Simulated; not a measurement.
# The substitutional impurity Ru_Al in AlN (F-43m) at charge −1, part 2 of 2

How does the lattice of AlN (F-43m) respond to Ru_Al at charge −1, and which states lie at the filling edge? The model is a cell of 54 host atoms with 1 Al taken out and 1 Ru put in.

Plane-wave PAW DFT, r2SCAN; relaxation and single points of a defect supercell at fixed charge in a uniform background.

So far: The starting structure; Relaxation, r2SCAN.

## Step 3: Single point on the relaxed structure

Level of this step: plane-wave PAW DFT, r2SCAN; single point of a charged defect supercell on the structure relaxed with r2SCAN; PAW set soft_1.

Defect states can disperse in a cell of this size, so the energy is taken again at a 2×2×2 shifted mesh, on the relaxed structure. This run also reports how far each state near the gap is spread, and the spin density at the nuclei.

The sampling is now a 2×2×2 shifted mesh.

qm1_M2.point/input.yaml reads:

```yaml
crystal:
  checkpoint: "../qm1_M2.relax.run"
  host: checkpoint
total_charge: -1
basis:
  ecutwfc: 500
  xc_grid: 2
hamiltonian:
  xc: r2scan
  pseudopotentials: { kind: paw, paw: { folder: soft_1 } }
kpoints:
  mp_grid: { grid: [2, 2, 2], shift: [0.5, 0.5, 0.5] }
magnetization:
  spin_polarized: true
  initial_magnetization: 2
  spin_locking: { lock_magnetization: hard }
scf:
  occupations: { method: fermi_dirac, width: 0.01 }
  max_iter: 100
output:
  forces: true
  eigenvalues: true
  charged_corrections:
    epsilon: 4.64
    static_epsilon: 8.51
    defect_position: [0.333333, 0.666667, 0.666667]
  eigenstates: { localisation: true }
  populations: true
  efg: {}
checkpoint:
  read: "../qm1_M2.relax.run"
  write: "../qm1_M2.point.run"
  compress: false
  write_wavefunctions: false
  write_every: 100000
```

Launch:

```
$ dft run input.yaml --threads 4 --pin off --max-ram 7536MiB --backend cpu --events-out ev --progress --plain --runs-dir out
```

Numbers of over 12 decimals in the logs are rounded to 6 here.

What it wrote:

```text
[...]
crystal.checkpoint: the structure is that of <dir>, a `relax` run, at its step 10: its result, under r2scan at a charge of -1 e; 54 atoms read, 1 with a starting moment; crystal.structure_sha256 for this input is
Ru: output.efg is read without spin–orbit coupling, which moves field gradients at and beside such atoms by some per cent and up to a factor of two; PAW files take it under magnetization.noncollinear and magnetization.spin_orbit
[...]
Crystal: 54 atoms, lattice volume = 563.102 Å³
Basis set: ecut = 500 eV, 14331 PW (Γ), exchange–correlation on 144×144×144 points (8 copies of the dense FFT grid, shifted against one another)
Bands: 170, of which v1, the nominal top of the filled ones, is band 115 counted from 1 (114 counted from 0)
Symmetry: 1 space group operations
[...]
k-points: 4 of 8 (time reversal used)
[...]
Stability of the state it starts from, as read at its close in the collinear treatment: not read, because the mixer in use, unlike msr1, does not test its closes by its own steps (another_mixer); its run was given moments
Starting moments: Σ|m| = 2 μB on 1 of 54 sites; this step starts from the density that it was given
[...]
SCF iter  13: F=-30401.298489 eV  HF=-30401.298489 eV  |F-HF|=1.19e-8  |Δ(HF+E_count)|=   3.76e-8  Δρ=1.46e-6 (↑1.46e-6 ↓1.19e-6)  dr2=1.32e-8  dr2_τ=2.31e-10  dr2_m=1.83e-9  M=2.000 μB ∫|m|=2.219 μB  ethr=1.13e-11  ⟨swp⟩=4.0  Hψ=4184  notcnv=0
SCF 1 converged in 13 iterations: F = -30401.298489 eV  dr2 = 1.32e-8
[...]
this state was not tested for a lower state beside it, because the mixer in use, unlike msr1, does not test its closes by its own steps (another_mixer; see scf.mixing.algorithm and scf.lower_state_search)
SCF converged after 13 iterations
Magnetization: 2.0000 μB (116.0000 up, 114.0000 down)
Absolute magnetization: 2.2378 μB (∫|ρ↑−ρ↓|, with the PAW one-centre terms)
[...]
Per-site moments (μB) at R_I (Å): [(0.00036127, 0.775148), (0.000670072, 0.779509), (0.000156794, 0.778163), [... 51 left out ...]
Free energy (F): -30401.298489 eV
[...]
Internal energy: -30401.298489 eV  (E = F + TS)
E sigma→0 (E₀):  -30401.298489 eV
Fermi energy:    9.988845 (↑ 9.988845, ↓ 10.017485) eV
[...]
--- Forces (eV/Å), atoms counted from 1 ---
  atom   1  Al     0.04442591     0.02804821     0.05957264
  atom   2  N     -0.04757721    -0.03409997    -0.03996645
  [... 10 atoms left out ...]
  atom  13  Al     0.06627512    -0.05616730    -0.02187621
  [... 4 atoms left out ...]
  atom  18  N      0.01362883    -0.03346910    -0.00147421
  [... 2 atoms left out ...]
  atom  21  Al    -0.00312788     0.02294370     0.04950758
  [... 3 atoms left out ...]
  atom  25  Al    -0.05769354     0.06479029    -0.01655377
  [... 4 atoms left out ...]
  atom  30  N     -0.02843184     0.01237534     0.00132413
  atom  31  Al     0.08220333     0.08501134     0.04607650
  [... 1 atom left out ...]
  atom  33  Al     0.04434589     0.04400951     0.02201625
  atom  34  N      0.04021811     0.03758453    -0.09152628
  atom  35  Ru    -0.06654172    -0.06193119     0.16630083
  atom  36  N     -0.02746881    -0.02243252    -0.11136811
  [... 18 atoms left out ...]
  max |Σ_I F_I| component: 7.13e-3 eV/Å
--- PAW observables at the nuclei: V_zz in 10²¹ V/m², potentials from the cell's mean, atoms counted from 1 ---
  [... 24 lines on atoms farther from the defect left out ...]
  atom  13  Al V_zz =    -0.956812   η = 0.2316   by run symmetry: allowed
            electrostatic potential = -1231.337283 V   contact ρ = 10108.137409 e/Å³   contact ρ_s (e/Å³): all electrons -0.040055, valence -0.037719
  [... 8 lines on atoms farther from the defect left out ...]
  atom  18  N  V_zz =    +2.849953   η = 0.3245   by run symmetry: allowed
[...]
atom  21  Al V_zz =    -1.253684   η = 0.3584   by run symmetry: allowed
[...]
atom  25  Al V_zz =    -0.952870   η = 0.2373   by run symmetry: allowed
[...]
atom  30  N  V_zz =    +2.890484   η = 0.3163   by run symmetry: allowed
[...]
atom  31  Al V_zz =    -1.120130   η = 0.0447   by run symmetry: allowed
[...]
atom  33  Al V_zz =    -1.237301   η = 0.2325   by run symmetry: allowed
[...]
atom  34  N  V_zz =    +1.562026   η = 0.2655   by run symmetry: allowed
[...]
atom  35  Ru V_zz =   +18.391444   η = 0.6587   by run symmetry: allowed
[...]
atom  36  N  V_zz =    -1.423064   η = 0.4227   by run symmetry: allowed
[...]
--- Charged-cell corrections in eV (Makov–Payne, q = -1.000 e, ε = 4.640 of the electrons, 8.510 with the ions) ---
[...]
E_corr1          = +0.542727  (monopole, q²α_M/2εL)
  F Makov-Payne    = n/a  (the rows are of the electrons' constant alone; dft place-levels tells what screens the charge)
[...]
--- Band table (eV; the first three rows and the last of 8) ---
[...]
[... further k-points left out ...]
--- Löwdin populations: 54 sites ---
  site symbol       q [e]    m [muB]
     0     Al      1.8983     0.0024
     1      N      6.0538     0.0009
  [... 10 atoms left out ...]
    12     Al      1.9316     0.0360
  [... 4 atoms left out ...]
    17      N      5.9514     0.0583
  [... 2 atoms left out ...]
    20     Al      1.9161     0.0069
  [... 3 atoms left out ...]
    24     Al      1.9313     0.0358
  [... 4 atoms left out ...]
    29      N      5.9500     0.0571
    30     Al      1.9402     0.0409
  [... 1 atom left out ...]
    32     Al      1.9145     0.0105
    33      N      6.0281     0.1520
    34     Ru     15.2666     1.1450
    35      N      6.0093     0.0953
  [... 18 atoms left out ...]
  spilling = 0.008096 (of n_electrons = 230.000000)
```

Wall time 2.3 min (4 threads of Arm Neoverse V1, shared host); peak memory 3.1 GiB; 9 min of CPU time.

In the SCF lines HF is the Harris–Foulkes energy and dr2 the Hartree energy of the density residual, in eV; the loop may stop once dr2 is under the threshold and the program's other checks hold. Hψ counts applications of the Hamiltonian.

Under r2SCAN at a 2×2×2 shifted mesh the largest force component on this structure is 0.17 eV/Å, so it isn't at rest in these settings.

States next to the filling edge at the first k-point, on the run's own zero (eigenstates.tsv). The participation number counts the atoms that a state is spread over, of 54; bands count from 0.

| spin | band | energy (eV) | occupation | participation | largest share on | share |
| --- | --- | --- | --- | --- | --- | --- |
| down | 108 | 6.741 | 1.00 | 21.8 | N34 | 0.11 |
| down | 109 | 6.743 | 1.00 | 25.7 | N50 | 0.07 |
| down | 110 | 6.892 | 1.00 | 28.0 | N32 | 0.07 |
| down | 111 | 6.903 | 1.00 | 26.9 | N32 | 0.09 |
| down | 112 | 9.337 | 1.00 | 2.0 | Ru35 | 0.70 |
| down | 113 | 9.460 | 1.00 | 2.0 | Ru35 | 0.70 |
| down | 114 | 10.843 | 0.00 | 4.0 | Ru35 | 0.47 |
| down | 115 | 11.043 | 0.00 | 4.5 | Ru35 | 0.45 |
| down | 116 | 11.095 | 0.00 | 4.5 | Ru35 | 0.45 |
| down | 117 | 12.241 | 0.00 | 47.1 | Al37 | 0.04 |
| down | 118 | 12.348 | 0.00 | 47.2 | Ru35 | 0.04 |
| up | 110 | 6.846 | 1.00 | 28.6 | N32 | 0.06 |
| up | 111 | 6.869 | 1.00 | 27.4 | N32 | 0.08 |
| up | 112 | 9.024 | 1.00 | 2.1 | Ru35 | 0.68 |
| up | 113 | 9.058 | 1.00 | 2.1 | Ru35 | 0.68 |
| up | 114 | 9.553 | 1.00 | 5.0 | Ru35 | 0.40 |
| up | 115 | 9.700 | 1.00 | 4.1 | Ru35 | 0.46 |
| up | 116 | 10.489 | 0.00 | 3.7 | Ru35 | 0.49 |
| up | 117 | 12.169 | 0.00 | 49.5 | Ru35 | 0.03 |
| up | 118 | 12.254 | 0.00 | 49.1 | Al11 | 0.03 |
| up | 119 | 12.326 | 0.00 | 46.9 | Al11 | 0.04 |
| up | 120 | 12.354 | 0.00 | 49.0 | N40 | 0.03 |

Under r2SCAN at the first k-point of a 2×2×2 shifted mesh, the highest filled state is spin up, spread over 4 of 54 atoms, and the lowest empty one, 0.79 eV above it, is spin up, spread over 4 of 54 atoms.

Valence electrons by atom (Löwdin), nearest atoms first, with the excess over far atoms of the same element, which can also hold differences between inequivalent host sites (the log counts sites from 0):

```csv
atom,distance from the centre (Å),electrons,excess
Ru35,0.22,15.267,-
N34,2.02,6.028,-0.029
N18,2.07,5.951,-0.106
N30,2.07,5.950,-0.107
N36,2.13,6.009,-0.048
Al33,3.06,1.915,0.016
Al31,3.07,1.940,0.042
Al13,3.08,1.932,0.033
```

The largest moments in the atoms' spheres: Ru35 0.77, N34 0.10, N36 0.05, N18 0.04, N30 0.04, N14 0.01 μB.

Isotropic hyperfine couplings from the contact spin densities (Fermi contact term with core polarisation, no dipolar part), the largest:

```
atom  isotope  distance from the centre (Å)  contact spin density (e/Å³)  A (MHz)
Ru35    101Ru                          0.22                        -1.27     21.6
 N34      14N                          2.02                        0.530     12.7
Al53     27Al                          3.13                      -0.0638     -5.5
Al31     27Al                          3.07                      -0.0634     -5.5
Al23     27Al                          3.12                      -0.0628     -5.4
Al47     27Al                          3.10                       0.0607      5.2
 Al5     27Al                          3.10                       0.0580      5.0
 N36      14N                          2.13                        0.198      4.7
Al29     27Al                          3.11                       0.0511      4.4
Al17     27Al                          3.11                       0.0476      4.1
```

From the caveats of place-levels on the r2SCAN run of this state at a 2×2×2 shifted mesh, each cut to its opening words:

- charge −1 (2 μB): its alignment with the host at atomic sites is doubtful: the mean over the far sites moves by +0.2156 eV from their farther parts to their nearer, more than [...]
- charge −1 (2 μB): flagged: stability check not made

## Step 4: Summary of results

```
charge                                                                 : −1
total moment                                                           : 2.00 μB, locked in the input
energy over the lowest state of this charge, uncorrected               : 0.13 eV
energy gained in the first finished relaxation of this state as set up : 3.15 eV, from the randomly displaced start
largest displacement from the ideal sites                              : 0.24 Å
neighbours of Ru35                                                     : N 2.03, N 2.03, N 2.05, N 2.24, Al 2.88, Al 2.91, Al 2.91 Å
correction by place-levels, image charge and alignment (r2SCAN)        : -0.10 eV
move of Ru35 off its site                                              : 0.22 Å
highest filled state at the first k-point                              : spin up, spread over 4 of 54 atoms
lowest empty state at the first k-point                                : 0.79 eV above it, spin up, spread over 4 of 54 atoms
```

In words: At charge −1 the cell relaxes by 3.15 eV from its start (a figure that depends in part on that start) in its first finished relaxation; after the last one (r2SCAN) atoms stand up to 0.24 Å from the ideal sites; at the first k-point the highest filled state is spread over 4 of 54 atoms and the lowest empty one lies 0.79 eV above it. place-levels (r2SCAN) holds charge −1 at 4 μB (lowest), 2 μB (0.14 eV over the lowest) and 0 μB (0.45 eV over the lowest), and puts (0/−1) at 3.01 eV above the valence top, with a gap of 3.92 eV. Another run of this charge, with another spin or start, lies 0.13 eV lower under r2SCAN at a 2×2×2 shifted mesh, a margin that sampling or further relaxation can turn. The energy fell by 3.150 eV from the randomly displaced start; against the sites as typed, N36 ends farthest off, by 0.24 Å, once the mean shift is taken out. Keep in mind: r2SCAN makes the gap too small and tends to spread out bound carriers; spin–orbit coupling, which can matter with heavy atoms, is left out; force components of up to 0.17 eV/Å remain in a run at the final settings.

[Logs are printed without paths, hosts, clocks, repeated set-up lines and the standing remarks that a program may print on its own settings, such as how far it seeks lower states.]

[Hosts, paths, dates, database ids (printed as entryN), source tags and the programs' standing remarks are cut or masked in the printed files.]

[A defect's name tells the site on which it was built; relaxed atoms can leave that site.]

[For some hosts the program warned that the k-mesh of the response run may be too coarse for force constants and the static dielectric constant; such warnings are not shown here.]
